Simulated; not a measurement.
## YCo5: which magnetic order is lowest

A self-consistent run ends on one state, which hangs on the start. Several orders of YCo5 are therefore started and their energies compared.

Program: an electronic-structure code. Level of theory: PBEsol; plane-wave spin-polarised DFT, collinear, default PAW files, self-consistent single point. Results are calculated unless marked as measured.

## (1) The starting structure

It takes space group P6/mmm (No. 191, hexagonal). Conventional cell: a = 4.942 Å, b = 4.942 Å, c = 3.976 Å, α = 90.00°, β = 90.00°, γ = 120.00°. Nearest to Y lie 18 Co at 2.85 to 3.17 Å. Co has 9 Co at 2.45 to 2.85 Å and 3 Y at 2.85 Å nearest. Nearest to Co lie 8 Co at 2.45 to 2.47 Å and 4 Y at 3.17 Å. Farther neighbours are not listed.

## (2) Order 1, typed as ferro +++++

The first start has every moment pointing the same way.

The input, input.yaml:

```yaml
crystal:
  lattice:
    - [4.942, 0.0, 0.0]
    - [-2.471, 4.2798975455, 0.0]
    - [0.0, 0.0, 3.976]
  atoms:
    - { symbol: "Y", position: [0.0, 0.0, 0.0] }
    - { symbol: Co, position: [0.3333333333, 0.6666666667, 0.0], spin: 2.0 }
    - { symbol: Co, position: [0.6666666667, 0.3333333333, 0.0], spin: 2.0 }
    - { symbol: Co, position: [0.5, 0.0, 0.5], spin: 2.0 }
    - { symbol: Co, position: [0.5, 0.5, 0.5], spin: 2.0 }
    - { symbol: Co, position: [0.0, 0.5, 0.5], spin: 2.0 }
magnetization:
  spin_polarized: true
kpoints:
  mp_grid: { grid: [10, 10, 12] }
hamiltonian:
  xc: pbesol
scf:
  occupations: { method: fermi_dirac, width: 0.05 }
  lower_state_search: "off"
checkpoint:
  write: ground.run
  compress: false
  write_wavefunctions: false
  write_every: 100000
```

On the command line:

```bash
$ dft run input.yaml --threads 4 --pin off --max-ram 8192MiB --backend cpu --events-out ev --progress --plain --runs-dir out
```

Then come: run 2 (ferri ++−−−); order 3, typed as antiferro q=(0,1/2,0) +−+−+−+−−+; order 4, typed as antiferro q=(0,1/2,1/2) +−+−+−+−−+; run 5 (antiferro q=(0,1/2,1/2) +−+−+−+−+−); the states side by side. Settings of the main run: cutoff 420 eV, 10×10×12 k-mesh, Fermi-Dirac occupations, smearing width 0.05 eV, search for lower states off, start orbitals atoms, PAW set soft 2.

In doubt: warnings of the run leave room for a lower electronic state (in some of the runs), so energies may not be the lowest and differences between runs may mislead.

**Question.** What will these runs give for the largest site moment in that state, net moment a cell in that state and next state?

The site moments add up to 7.69 μB, near the cell's 7.16 μB; the space between the atoms is polarised against them. Symmetry leaves 3 kinds of site among the 6 atoms, and equivalent atoms carry values of equal size. Of the runs that finished, the ferromagnetic state from the start «ferro +++++» lies lowest, with moments up to 1.58 μB, 155 meV a magnetic atom below the next, a ferrimagnetic state.

| Item | Value |
| --- | --- |
| lowest state found | ferromagnetic (started as ferro +++++) |
| largest site moment in that state | 1.58 μB |
| net moment a cell in that state | 7.16 μB |
| next state | ferrimagnetic, 155 meV a magnetic atom higher |

Not in the ranking, since the run did not finish: «antiferro q=(0,1/2,0) +−+−+−+−−+», «antiferro q=(0,1/2,1/2) +−+−+−+−−+» and «antiferro q=(0,1/2,1/2) +−+−+−+−+−».

Wall times in the study that this comes from, which may hold more runs than are used here (PBEsol, spin-polarised, YCo5, cutoff 420 eV), all on 4 threads of Arm Neoverse V1, shared host:

| run | atoms | k-mesh | runs | wall time |
| --- | --- | --- | --- | --- |
| SCF | 6 | 10×10×12 | 2 | 34 to 69 s each |
| SCF (stopped at its time limit) | 12 | 10×5×12 | 1 | 6.4 min |
| SCF (stopped at its time limit) | 12 | 11×11×11 | 2 | 6.5 min each |

[Logs and program files are shortened in this print: banners, set-up blocks, solver, clock and traceback lines can be left out without a mark of their own.]

[Logs are printed without paths, hosts, clocks, repeated set-up lines and the standing remarks that a program may print on its own settings, such as how far it seeks lower states.]

[Hosts, paths, dates, database ids (printed as entryN), source tags and the programs' standing remarks are cut or masked in the printed files.]

[Where a cell is said to come from a database of computed structures, the database is the Materials Project.]
